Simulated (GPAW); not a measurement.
# Near-edge structure at the Ti L₃ edge of KTiS2 (R-3m), part 2 of 3

What does one-electron theory with a core hole give for the Ti L₃ edge of KTiS2 (R-3m)?

GPAW 26.7.0; X-ray absorption from dipole matrix elements to empty bands, plane-wave PAW LDA.

So far. Step 2 (Ground state of the crystal): The mesh shows no gap, so the system is treated as a metal and the core electron is put at the Fermi level (neutral cell). Step 3 (Spectrum without a core hole, Ti atom 1): Main maxima below 30 eV (height): 0.7 eV (6.79), 2.2 eV (5.09) and 8.2 eV (0.68). At an L edge the dipole rule selects empty d (and weakly s) states on the absorber, and the strong line at the onset measures the empty part of its d band.

## Step 5: Spectrum with XCH, Ti atom 1

The holes are 7.3 Å apart. In GPAW the data set carries the hole's charge, so charge=0 means a charged cell and charge=-1 a neutral one. The excited electron is kept in the cell, where it fills the lowest empty states and screens the hole. After the field has converged, empty bands are computed with the density fixed and the dipole matrix elements are summed.

The input, xas.py:

```python
import numpy as np
from ase import Atoms
from ase.parallel import parprint, paropen
from gpaw import GPAW, PW, FermiDirac, Mixer, MixerDif, setup_paths
from gpaw.test import gen
setup_paths.insert(0, '.')
gen('Ti', name='fch2p', xcname='LDA', corehole=(2, 1, 1), write_xml=True)
from gpaw.mpi import world
world.barrier()

atoms = Atoms('Ti4K4S8',
    cell=[[-3.6625559, 6.34373291, 0],
     [3.6625559, 6.34373291, 0],
     [3.6625559, 2.11457764, -7.29687015]],
    scaled_positions=[[0, 0, 0],
     [0.5, 0, 0],
     [0, 0.5, 0],
     [0.5, 0.5, 0],
     [0.5, 0, 0.5],
     [0, 0, 0.5],
     [0.5, 0.5, 0.5],
     [0, 0.5, 0.5],
     [0.729474, 0.541052, 0.188422],
     [0.229474, 0.541052, 0.188422],
     [0.729474, 0.041052, 0.188422],
     [0.229474, 0.041052, 0.188422],
     [0.270526, 0.458948, 0.811578],
     [0.770526, 0.458948, 0.811578],
     [0.270526, 0.958948, 0.811578],
     [0.770526, 0.958948, 0.811578]],
    pbc=True)
atoms.calc = calc = GPAW(legacy_gpaw=True, mode=PW(430, force_complex_dtype=True), xc='LDA', setups={0: 'fch2p'},
    kpts={'size': (3, 3, 3), 'gamma': True}, occupations=FermiDirac(0.1),
    charge=-1, mixer=Mixer(0.1, 5, 50), maxiter=150,
    convergence={'density': 0.0001, 'eigenstates': 1e-6}, txt='scf.txt')
energy = atoms.get_potential_energy() + calc.get_reference_energy()
ef = calc.get_fermi_level()
out = dict(energy=energy, fermi=ef, forces=atoms.get_forces().tolist())
parprint(f'all-electron energy {energy:.4f} eV, Fermi level {ef:.4f} eV')
ev = np.array([[calc.get_eigenvalues(k, s) for k in range(len(calc.get_ibz_k_points()))] for s in range(calc.get_number_of_spins())])
out['homo'], out['lumo'], out['counts'] = ev[ev < ef].max(), ev[ev > ef].min(), sorted(set((ev < ef).sum((0, 2)).tolist()))
out['filled'] = (ev[:, 0] < ef).sum(1).tolist()

from ase.units import Ha
from gpaw.xas import dipole_matrix_elements
nb = int(calc.get_number_of_electrons() / 2) + 224
top, nb = nb, nb + 8 + nb // 12
nscf = calc.fixed_density(kpts={'size': (4, 4, 4), 'gamma': True}, nbands=nb,
    convergence={'bands': top, 'eigenstates': 1e-5}, maxiter=60, txt='nscf.txt')
cell = atoms.cell.array
ops = [cell.T @ U.T @ np.linalg.inv(cell.T) for U in nscf.wfs.kd.symmetry.op_scc]
E = np.arange(-6, 34, 0.1)
fwhm = np.interp(E, [4, 25], [0.9, 3.5])
Y, X, zero, highest = 0, 0, 1e9, 1e9
for spin in range(nscf.get_number_of_spins()):
    wfs = nscf.wfs
    A = dipole_matrix_elements(wfs.setups[0])
    eps = np.zeros((wfs.kd.nibzkpts, nb))
    d = np.zeros((3, A.shape[1], wfs.kd.nibzkpts, nb), complex)
    for kpt in wfs.kpt_u:
        if kpt.s == spin and 0 in kpt.P_ani:
            eps[kpt.k] = kpt.eps_n * Ha
            d[:, :, kpt.k] = (kpt.weight * wfs.nspins / 2) ** 0.5 * np.inner(A, kpt.P_ani[0])
    world.sum(eps)
    world.sum(d)
    T = np.einsum('amkn,bmkn->abkn', d, d.conj()).real
    T = sum(np.einsum('ai,ijkn,bj->abkn', R, T, R) for R in ops) / len(ops)
    empty = eps > ef
    zero, highest = min(zero, eps[empty].min()), min(highest, eps[:, top - 1].min())
    lines = [(eps, T, empty)] if spin == 0 else lines + [(eps, T, empty)]
for eps, T, empty in lines:
    f = np.einsum('aakn->akn', T).reshape(3, -1)
    x = eps.ravel() - zero
    w = np.interp(x, E, fwhm) / 2.35482
    g = np.exp(-0.5 * ((E[:, None] - x) / w) ** 2) / (w * (2 * np.pi) ** 0.5)
    Y = Y + (f * empty.ravel()) @ g.T
    X = X + (f * ~empty.ravel()) @ g.T
out.update(E=E.round(2).tolist(), xas=Y.tolist(), xes=X.tolist(), zero=zero, valid=highest - zero, nk=len(eps), nb=nb)
for i in range(0, len(E), 10):
    parprint(f'{E[i]:7.2f}', *(f'{v:10.3e}' for v in Y[:, i]))
import json
with paropen('out.json', 'w') as f:
    json.dump(out, f)
```

Command:

```sh
$ OMP_NUM_THREADS=1 mpirun -n 4 gpaw python xas.py
```

Numbers of over 12 decimals in the logs are rounded to 6 here.

Output:

```text
Input parameters:
  charge: -1
  convergence: {density: 0.0001,
                eigenstates: 1e-06}
  kpts: {gamma: True,
         size: (3, 3, 3)}
  maxiter: 150
  mixer: {backend: pulay,
          beta: 0.1,
          method: separate,
          nmaxold: 5,
          weight: 50}
  mode: {ecut: 430.0,
         force_complex_dtype: True,
         name: pw}
  occupations: {fixmagmom: False,
                name: fermi-dirac,
                width: 0.1}
  setups: {0: fch2p}

Initialize ...

[... PAW data sets ...]

Reference energy: -244186.708364  # eV

Spin-paired calculation

[... convergence settings ...]
Symmetries present (total): 4
  [... symmetry matrices ...]

27 k-points: 3 x 3 x 3 Monkhorst-Pack grid
10 k-points in the irreducible part of the Brillouin zone
       k-points in crystal coordinates                weights
   0:     0.00000000    0.00000000    0.00000000          1/27
   1:     0.00000000    0.00000000    0.33333333          2/27
   2:     0.33333333   -0.33333333   -0.33333333          2/27
   3:     0.33333333   -0.33333333    0.33333333          4/27
   4:     0.33333333    0.00000000   -0.33333333          4/27
   5:     0.33333333    0.00000000    0.00000000          4/27
   6:     0.33333333    0.00000000    0.33333333          4/27
   7:     0.33333333    0.33333333   -0.33333333          2/27
   8:     0.33333333    0.33333333    0.00000000          2/27
   9:     0.33333333    0.33333333    0.33333333          2/27

Wave functions: Plane wave expansion
  Cutoff energy: 430.000 eV
  Number of coefficients (min, max): 6860, 6913
  Pulay-stress correction: 0.000000 eV/Ang^3 (de/decut=0.000000)
  Using FFTW library
  Wavefunction extrapolation:
    Improved wavefunction reuse through dual PAW basis

Occupation numbers: Fermi-Dirac:
  width: 0.1000  # eV

Eigensolver
   Davidson(niter=2)

Densities:
  Coarse grid: 42*42*42 grid
  Fine grid: 84*84*84 grid
  Total Charge: 0.000000

Density mixing:
  Method: separate
  Backend: pulay
  Linear mixing parameter: 0.1
  old densities: 5
  Width of damping distribution: 1.1
  Damping of long wavelength oscillations: 50

[... Hamiltonian set-up ...]
Number of atoms: 16
Number of atomic orbitals: 104
Number of bands in calculation: 84
Number of valence electrons: 133
Bands to converge: occupied

... initialized

Initializing position-dependent things.

Density initialized from atomic densities
Creating initial wave functions:
  84 bands from LCAO basis set

               Ti
                 S
         Ti       Ti
          S        S
            Ti       K      S
             S
              K       SK       S

                 K       S

Atomic positions and initial magnetic moments

Positions:
   0 Ti     0.000000    0.000000    0.000000    ( 0.0000,  0.0000,  0.0000)
   1 Ti    -1.831278    3.171866    0.000000    ( 0.0000,  0.0000,  0.0000)
   2 Ti     1.831278    3.171866    0.000000    ( 0.0000,  0.0000,  0.0000)
   3 Ti     0.000000    6.343733    0.000000    ( 0.0000,  0.0000,  0.0000)
   4 K      0.000000    4.229155   -3.648435    ( 0.0000,  0.0000,  0.0000)
   5 K      1.831278    1.057289   -3.648435    ( 0.0000,  0.0000,  0.0000)
   6 K      1.831278    7.401022   -3.648435    ( 0.0000,  0.0000,  0.0000)
[...]
13 S      1.831278    9.515599   -5.921979    ( 0.0000,  0.0000,  0.0000)
  14 S      5.493834    9.515599   -5.921979    ( 0.0000,  0.0000,  0.0000)
  15 S      3.662556   12.687466   -5.921979    ( 0.0000,  0.0000,  0.0000)

Unit cell:
           periodic     x           y           z      points  spacing
  1. axis:    yes   -3.662556    6.343733    0.000000    42     0.1451
  2. axis:    yes    3.662556    6.343733    0.000000    42     0.1307
  3. axis:    yes    3.662556    2.114578   -7.296870    42     0.1737

  Lengths:   7.325112   7.325112   8.433864
  Angles:   64.261287  90.000000  60.000000

[...]
iter:  11  -107.682206c  -2.77  -2.05
iter:  12  -107.683502c  -3.20  -2.29
iter:  13  -107.647512c  -3.36  -2.30
iter:  14  -107.644557c  -3.77  -2.68
iter:  15  -107.644559c  -4.51  -2.85
iter:  16  -107.643106c  -4.46  -2.92
iter:  17  -107.643130c  -5.26  -3.53
iter:  18  -107.643142c  -5.67  -3.62
iter:  19  -107.643085c  -6.01c -3.68
iter:  20  -107.643081c  -6.29c -3.84
iter:  21  -107.643081c  -6.84c -4.31c

Converged after 21 iterations.

Dipole moment: (-0.000000, -0.000000, 0.000000) |e|*Ang

Energy contributions relative to reference atoms: (reference = -244186.708364)

Kinetic:        +56.581215
Potential:      -59.916234
External:        +0.000000
XC:            -101.186271
Entropy (-ST):   -0.457801
Local:           -2.892891
SIC:             +0.000000
--------------------------
Free energy:   -107.871982
Extrapolated:  -107.643081

Showing only first 2 kpts
 Kpt  Band  Eigenvalues  Occupancy
  0    64      5.42229    1.99237
  0    65      5.42233    1.99237
  0    66      5.42968    1.99179
  0    67      5.87710    1.46885

  1    64      5.57733    1.96455
  1    65      5.57739    1.96453
  1    66      5.58838    1.96049
[...]
Fermi level: 5.97882

No gap
No difference between direct/indirect transitions

Forces in eV/Ang:
  0 Ti    0.00000    0.00000    0.00000
  1 Ti    0.00000   -0.00000    0.00000
  2 Ti   -0.00000   -0.00000   -0.00000
  3 Ti    0.00000    0.00000    0.00000
  4 K     0.00000    0.00000    0.00000
  5 K     0.00000   -0.00000    0.00000
  6 K     0.00000    0.00000    0.00000
[...]
13 S    -0.03102   -0.01758   -0.36481
 14 S     0.03102   -0.01758   -0.36481
 15 S     0.00000    0.03554   -0.36472
Scalar-relativistic atomic LDA calculation for Ti (Titanium, Z=22)
Core hole in 2p state (2p occupation: 5.0)
600 radial gridpoints.
|------------------------------------------------|
|------------------------------------------------|
[... the atom generator's iteration count ...]

Energy contributions:
-------------------------
Kinetic:     +840.951808
XC:           -38.159691
Potential:  -1637.204215
-------------------------
Total:       -834.412098

state      eigenvalue         ekin         rmax
-----------------------------------------------
1s^2.0 :  -181.064528   235.325042        0.046
2s^2.0 :   -21.363941    42.104594        0.267
2p^5.0 :   -18.159148    41.016682        0.216
3s^2.0 :    -2.935989     9.285554        0.841
3p^6.0 :    -2.056013     8.135234        0.857
3d^2.0 :    -0.698827     5.453742        0.842
4s^2.0 :    -0.456177     1.359564        2.533
4p^0.0 :    -0.296469     0.971318        2.997
-----------------------------------------------
(units: Bohr and Hartree)

Generating PAW setup
Kinetic energy of the core from tauc = 764.206873
Cutoffs:
rc(s)=2.400
rc(p)=2.000
rc(d)=2.000
rc(vbar)=1.800
rc(comp)=2.300
rc(nct)=2.400

Kinetic energy of the core states: 759.942682
Charge: 1.0
Core electrons: 9.0
Valence electrons: 12.0
Pseudo-core charge: 0.000000
Shape function alpha=1.890
Pseudo-electron charge 5.471253
state    eigenvalue         norm
--------------------------------
3s(2) :    -2.935989     0.238035
4s(2) :    -0.456177     1.015353
3p(6) :    -2.056013     0.358445
4p(0) :    -0.296469     0.966031
3d(2) :    -0.698827     0.406904
*d    :     0.301173
--------------------------------

Diagonalizing with gridspacing h=0.050

state   all-electron     PAW
-------------------------------
3s:      -2.935989    -2.936286
3p:      -2.056013    -2.056677
3d:      -0.698827    -0.699422
*f:                   -0.027292
-------------------------------
<dir> UserWarning: Initial realspace grid (36,36,42) inconsistent with symmetries.
  warnings.warn(
<dir> UserWarning: Initial realspace grid (36,36,42) inconsistent with symmetries.
  warnings.warn(
<dir> UserWarning: Initial realspace grid (36,36,42) inconsistent with symmetries.
  warnings.warn(
<dir> UserWarning: Initial realspace grid (36,36,42) inconsistent with symmetries.
  warnings.warn(
<dir> UserWarning: Using symmetrized grid: (42,42,42).

  warnings.warn('Using symmetrized grid: ({},{},{}).\n'.format(*N_c))
<dir> UserWarning: Using symmetrized grid: (42,42,42).

  warnings.warn('Using symmetrized grid: ({},{},{}).\n'.format(*N_c))
<dir> UserWarning: Using symmetrized grid: (42,42,42).

  warnings.warn('Using symmetrized grid: ({},{},{}).\n'.format(*N_c))
<dir> UserWarning: Using symmetrized grid: (42,42,42).

  warnings.warn('Using symmetrized grid: ({},{},{}).\n'.format(*N_c))
all-electron energy -244294.3514 eV, Fermi level 5.9788 eV
[...]
31.00  2.567e-04  2.567e-04  2.564e-04
  32.00  2.477e-04  2.477e-04  2.273e-04
  33.00  2.444e-04  2.444e-04  2.098e-04
```

The job ended after 9.6 min (4 MPI ranks of Arm Neoverse V2, shared host; peak memory 0.78 GiB; 38 min of CPU time).

The Ti L₃ spectrum, Ti atom 1, excited-electron core hole (neutral cell) (energy from the lowest empty level; intensity scaled to a mean of 1 over the first 20 eV; polarised curves are means over the symmetry-equivalent atoms):

```
E (eV)  isotropic  ε ⊥ c  ε ∥ c
  -2.0       0.00   0.00   0.00
  -1.5       0.00   0.00   0.00
  -1.0       0.06   0.06   0.06
  -0.5       1.12   1.14   1.07
   0.0       5.12   5.57   4.23
   0.5       7.14   7.94   5.55
   1.0       5.08   5.05   5.14
   1.5       6.22   5.68   7.29
   2.0       4.73   4.35   5.51
   2.5       1.18   1.11   1.33
   3.0       0.31   0.34   0.25
   3.5       0.30   0.35   0.19
   4.0       0.25   0.28   0.17
   4.5       0.22   0.24   0.16
   5.0       0.23   0.25   0.18
   5.5       0.27   0.29   0.23
   6.0       0.31   0.33   0.26
   6.5       0.37   0.40   0.32
   7.0       0.48   0.49   0.47
   7.5       0.59   0.58   0.62
   8.0       0.67   0.65   0.71
   8.5       0.68   0.67   0.69
   9.0       0.64   0.64   0.65
   9.5       0.60   0.59   0.62
  10.0       0.57   0.56   0.60
  10.5       0.52   0.50   0.55
  11.0       0.44   0.42   0.47
  11.5       0.35   0.34   0.36
  12.0       0.29   0.29   0.29
  12.5       0.27   0.27   0.26
  13.0       0.27   0.27   0.26
  13.5       0.27   0.27   0.27
  14.0       0.28   0.28   0.27
  14.5       0.28   0.29   0.27
  15.0       0.29   0.30   0.26
  15.5       0.30   0.32   0.26
  16.0       0.31   0.33   0.28
  16.5       0.33   0.34   0.30
  17.0       0.34   0.34   0.33
  17.5       0.35   0.34   0.37
  18.0       0.37   0.35   0.40
  18.5       0.38   0.35   0.42
  19.0       0.38   0.36   0.43
  19.5       0.38   0.36   0.42
  20.0       0.37   0.35   0.41
  20.5       0.35   0.34   0.38
  21.0       0.33   0.32   0.35
  21.5       0.33   0.32   0.34
  22.0       0.33   0.33   0.34
  22.5       0.35   0.35   0.35
  23.0       0.37   0.38   0.36
  23.5       0.39   0.40   0.38
  24.0       0.41   0.42   0.38
  24.5       0.42   0.44   0.39
  25.0       0.42   0.44   0.39
  25.5       0.43   0.44   0.39
  26.0       0.42   0.44   0.39
  26.5       0.42   0.43   0.40
  27.0       0.41   0.42   0.40
  27.5       0.41   0.41   0.41
  28.0       0.41   0.40   0.42
  28.5       0.41   0.40   0.43
  29.0       0.41   0.40   0.44
  29.5       0.41   0.40   0.44
  30.0       0.41   0.40   0.43
  30.5       0.40   0.40   0.41
  31.0       0.39   0.39   0.39
  31.5       0.38   0.38   0.37
```

Main maxima below 30 eV (height): 0.4 eV (7.24), 1.6 eV (6.41) and 8.3 eV (0.68). 

The total-energy difference is 456.08 eV. Two terms are added: -1.48 eV, since the hole is spin-paired here and a spin-polarised one costs that much less in the free atom (computed apart); −2.13 eV, a third of the tabulated L₂–L₃ splitting, since the scalar-relativistic hole is their mean. The photon energy is then 452.47 eV. The tabulated edge of the element is 453.8 eV. The functional leaves an error of a few eV in such absolute values.

## Step 6: Spectrum with HCH, Ti atom 1

The holes are 7.3 Å apart. The data set carries half a charge, which charge=0 leaves uncompensated but for the background. Half a hole is Slater's transition state, a compromise that weakens the attraction. After the field has converged, empty bands are computed with the density fixed and the dipole matrix elements are summed.

Changed against the first core-hole run: core hole from full to half.

Changes to xas.py since step 5:

```diff
@@ -6,3 +6,3 @@
 setup_paths.insert(0, '.')
-gen('Ti', name='fch2p', xcname='LDA', corehole=(2, 1, 1), write_xml=True)
+gen('Ti', name='hch2p', xcname='LDA', corehole=(2, 1, 0.5), write_xml=True)
 from gpaw.mpi import world
@@ -31,5 +31,5 @@
     pbc=True)
-atoms.calc = calc = GPAW(legacy_gpaw=True, mode=PW(430, force_complex_dtype=True), xc='LDA', setups={0: 'fch2p'},
+atoms.calc = calc = GPAW(legacy_gpaw=True, mode=PW(430, force_complex_dtype=True), xc='LDA', setups={0: 'hch2p'},
     kpts={'size': (3, 3, 3), 'gamma': True}, occupations=FermiDirac(0.1),
-    charge=-1, mixer=Mixer(0.1, 5, 50), maxiter=150,
+    charge=0, mixer=Mixer(0.1, 5, 50), maxiter=150,
     convergence={'density': 0.0001, 'eigenstates': 1e-6}, txt='scf.txt')
```

Output:

```text
Input parameters:
  convergence: {density: 0.0001,
                eigenstates: 1e-06}
  kpts: {gamma: True,
         size: (3, 3, 3)}
  maxiter: 150
  mixer: {backend: pulay,
          beta: 0.1,
          method: separate,
          nmaxold: 5,
          weight: 50}
  mode: {ecut: 430.0,
         force_complex_dtype: True,
         name: pw}
  occupations: {fixmagmom: False,
                name: fermi-dirac,
[...]
warnings.warn('Using symmetrized grid: ({},{},{}).\n'.format(*N_c))
<dir> UserWarning: Using symmetrized grid: (42,42,42).

  warnings.warn('Using symmetrized grid: ({},{},{}).\n'.format(*N_c))
<dir> UserWarning: Using symmetrized grid: (42,42,42).

  warnings.warn('Using symmetrized grid: ({},{},{}).\n'.format(*N_c))
all-electron energy -244529.5535 eV, Fermi level 5.9180 eV
[...]
32.00  2.588e-04  2.588e-04  2.402e-04
  33.00  2.542e-04  2.543e-04  2.198e-04
[key lines of the parts left out:]
Converged after 21 iterations.
Dipole moment: (-0.000000, -0.000000, 0.000000) |e|*Ang
Free energy:   -102.557814
Fermi level: 5.91795
```

It took 9.4 min on 4 MPI ranks; peak memory 0.77 GiB.

```
E (eV)  first run  this run
  -2.0       0.00      0.00
  -1.0       0.06      0.05
   0.0       5.12      4.65
   1.0       5.08      4.77
   2.0       4.73      5.66
   3.0       0.31      0.44
   4.0       0.25      0.26
   5.0       0.23      0.23
   6.0       0.31      0.29
   7.0       0.48      0.45
   8.0       0.67      0.65
   9.0       0.64      0.64
  10.0       0.57      0.57
  11.0       0.44      0.45
  12.0       0.29      0.30
  13.0       0.27      0.26
  14.0       0.28      0.27
  15.0       0.29      0.28
  16.0       0.31      0.30
  17.0       0.34      0.33
  18.0       0.37      0.35
  19.0       0.38      0.37
  20.0       0.37      0.36
  21.0       0.33      0.33
  22.0       0.33      0.32
  23.0       0.37      0.35
  24.0       0.41      0.39
  25.0       0.42      0.41
  26.0       0.42      0.41
  27.0       0.41      0.40
  28.0       0.41      0.40
  29.0       0.41      0.40
  30.0       0.41      0.40
  31.0       0.39      0.38
```

Against the first run the r.m.s. difference is 18 %. The highest intensity below 24 eV goes from 0.4 eV (7.24) to 0.5 eV (7.33).

## Step 7: Reference energy of the cell

The cell and mesh change for the next run, so it gets a reference energy of its own.

The input, scf.py:

```python
import numpy as np
from ase import Atoms
from ase.parallel import parprint, paropen
from gpaw import GPAW, PW, FermiDirac, Mixer, MixerDif, setup_paths
from gpaw.test import gen
setup_paths.insert(0, '.')
gen('Ti', name='nch2p', xcname='LDA', corehole=(2, 1, 0), write_xml=True)
from gpaw.mpi import world
world.barrier()

atoms = Atoms('TiKS2',
    cell=[[1.83127795, 3.17186645, 0],
     [-1.83127795, 3.17186645, 0],
     [0, -2.11457764, 7.29687015]],
    scaled_positions=[[0, 0, 0],
     [0.5, 0.5, 0.5],
     [0.270526, 0.270526, 0.811578],
     [0.729474, 0.729474, 0.188422]],
    pbc=True)
atoms.calc = calc = GPAW(legacy_gpaw=True, mode=PW(430, force_complex_dtype=True), xc='LDA', setups={0: 'nch2p'},
    kpts={'size': (5, 5, 5), 'gamma': True}, occupations=FermiDirac(0.1),
    charge=0, mixer=Mixer(0.1, 5, 50), maxiter=150,
    convergence={'density': 0.0001, 'eigenstates': 1e-6}, txt='scf.txt')
energy = atoms.get_potential_energy() + calc.get_reference_energy()
ef = calc.get_fermi_level()
out = dict(energy=energy, fermi=ef, forces=atoms.get_forces().tolist())
parprint(f'all-electron energy {energy:.4f} eV, Fermi level {ef:.4f} eV')
ev = np.array([[calc.get_eigenvalues(k, s) for k in range(len(calc.get_ibz_k_points()))] for s in range(calc.get_number_of_spins())])
out['homo'], out['lumo'], out['counts'] = ev[ev < ef].max(), ev[ev > ef].min(), sorted(set((ev < ef).sum((0, 2)).tolist()))
out['filled'] = (ev[:, 0] < ef).sum(1).tolist()
import json
with paropen('out.json', 'w') as f:
    json.dump(out, f)
```

Command:

```sh
$ OMP_NUM_THREADS=1 mpirun -n 4 gpaw python scf.py
```

Output:

```text
Input parameters:
  convergence: {density: 0.0001,
                eigenstates: 1e-06}
  kpts: {gamma: True,
         size: (5, 5, 5)}
  maxiter: 150
  mixer: {backend: pulay,
          beta: 0.1,
          method: separate,
          nmaxold: 5,
          weight: 50}
  mode: {ecut: 430.0,
         force_complex_dtype: True,
         name: pw}
  occupations: {fixmagmom: False,
                name: fermi-dirac,
[...]
4s(2) :    -0.168799     0.990650
3p(6) :    -1.425558     0.436626
4p(0) :    -0.056429     0.981035
3d(2) :    -0.164024     0.588737
*d    :     0.835976
--------------------------------

Diagonalizing with gridspacing h=0.050

state   all-electron     PAW
-------------------------------
3s:      -2.287902    -2.288205
3p:      -1.425558    -1.426242
3d:      -0.164024    -0.164519
*f:                    0.065395
-------------------------------
all-electron energy -61187.6269 eV, Fermi level 6.1545 eV
[key lines of the parts left out:]
Converged after 13 iterations.
Dipole moment: (0.000000, 0.000000, -0.000000) |e|*Ang
Free energy:    -23.883581
Fermi level: 6.15447
```

Run time: 8.8 s. Hardware: 4 MPI ranks; peak memory 0.2 GiB.

(Part 2 of 3 ends here.)

[Banner, clock and machine lines of the logs are left out without a mark of their own.]

[Logs are printed without paths, hosts, clocks, repeated set-up lines and the standing remarks that a program may print on its own settings, such as how far it seeks lower states.]

[Hosts, paths, dates, database ids (printed as entryN), source tags and the programs' standing remarks are cut or masked in the printed files.]

[Lists of maxima count a maximum above −3 eV only where it reaches 4 % of the highest in the window and stands out from its surroundings by 2 % of it (1.5 % where it reaches 55 %); shoulders and weaker maxima are passed over, and of the rest the first, up to two pre-edge ones and the few strongest are named.]
